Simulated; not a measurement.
Records of electronic-structure calculations.

```yaml
crystal:
  lattice:
    - [4.78, 0.0, 0.0]
    - [-2.39, 4.1396014301, 0.0]
    - [0.0, 0.0, 6.564]
  atoms:
    - { symbol: Ta, position: [0.0, 0.5, 0.1666666667] }
    - { symbol: Ta, position: [0.5, 0.5, 0.8333333333] }
    - { symbol: Ta, position: [0.5, 0.0, 0.5] }
    - { symbol: Si, position: [0.3333, 0.16665, 0.1666666667] }
    - { symbol: Si, position: [0.16665, 0.83335, 0.8333333333] }
    - { symbol: Si, position: [0.83335, 0.6667, 0.5] }
    - { symbol: Si, position: [0.6667, 0.83335, 0.1666666667] }
    - { symbol: Si, position: [0.83335, 0.16665, 0.8333333333] }
    - { symbol: Si, position: [0.16665, 0.3333, 0.5] }
kpoints:
  mp_grid: { grid: [12, 12, 6] }
  band_path:
    path:
      - [[0.0, 0.0, 0.0], [0.5, 0.0, 0.0], [0.333333, 0.333333, 0.0], [0.0, 0.0, 0.0], [0.0, 0.0, 0.5], [0.5, 0.0, 0.5], [0.333333, 0.333333, 0.5], [0.0, 0.0, 0.5]]
      - [[0.5, 0.0, 0.5], [0.5, 0.0, 0.0]]
      - [[0.333333, 0.333333, 0.5], [0.333333, 0.333333, 0.0]]
    npoints: 5
scf:
  occupations: { method: fermi_dirac, width: 0.05 }
  n_extra_bands: 12
hamiltonian:
  xc: pbe
  pseudopotentials: { kind: paw }
output:
  forces: true
  stress: true
  dos:
    projected: true
    de: 0.05
    e_range: [-30, 12]
    nscf_kmesh: { grid: [12, 12, 8] }
  fatbands: true
  eigenstates:
    kpoints:
      - [0.0, 0.0, 0.0]
      - [0.08333333, -0.04166667, 0.0]
      - [0.16666667, -0.08333333, 0.0]
      - [0.25, -0.125, 0.0]
      - [0.33333333, -0.16666667, 0.0]
      - [0.41666667, -0.20833333, 0.0]
      # [... 46 more points ...]
      - [-8.3e-07, -0.08333333, 0.5]
      - [-1.0e-06, 0.0, 0.5]
    e_range: [-9.0, 4.0]
    unfold: { supercell_matrix: [[2, 1, 0], [-1, 1, 0], [0, 0, 1]] }
# title: TaSi2: spectral function in the small cell's zone
# method: DFT, PBE, plane-wave PAW, default files, scalar-relativistic
# program: unnamed code
# settings: cutoff 420 eV, 12×12×6 k-mesh, Fermi-Dirac occupations, smearing width 0.05 eV, photon energies (21.2, 150, 1486.7, 5414.7, 5950) eV, gaussian fwhm 0.1 eV, lorentzian fwhm at zero 0.2 eV, lorentzian slope 0.03 eV per eV, sample temperature 300 K, light linear, analyser angle 10 deg from the beam (unpolarised) or the polarisation (linear), emission gaussian fwhm 0.3 eV, DOS k mesh 12×12×8, DOS method tetrahedron, spectral half width 0.15 eV, supercell matrix ([2, 1, 0], [-1, 1, 0], [0, 0, 1]), primitive lattice ([2.39, -1.379867, 0.0], [-0.0, 2.759734, 0.0], [0.0, 0.0, 6.564]) Å, paw
# cost: 1 run, 23 s in all on 4 threads of Intel Xeon Platinum 8488C (Sapphire Rapids), shared host (the runs of this entry)
# notes: The database entry behind the starting cell has ideal inner coordinates that were not refined. Spin–orbit coupling is left out, which matters for the heavy atoms here.
# least gap of the main run, on its meshes and path: under 0.05 eV or none
# weight of the stored levels near the edges (6 eV each way at most) held by levels of under half a state: 70 %, in 17.9 levels a point
# strongest listed peak within 13 eV of the zero, at 1486.7 eV: 2.4 eV binding, mostly Ta 5d
# strongest listed peak within 13 eV of the zero, at 21.2 eV: 2.4 eV binding, mostly Ta 5d
# Ta 5d centre of the filled part: -3.37 eV (4.4 states an atom)
```

[Logs are printed without paths, hosts, clocks, repeated set-up lines and the standing remarks that a program may print on its own settings, such as how far it seeks lower states.]

[Hosts, paths, dates, database ids (printed as entryN), source tags and the programs' standing remarks are cut or masked in the printed files.]

[Maps of the electrostatic potential energy from the program leave out the sawtooth potential of an applied field or a dipole correction, so their vacuum need not be flat; work functions include it.]
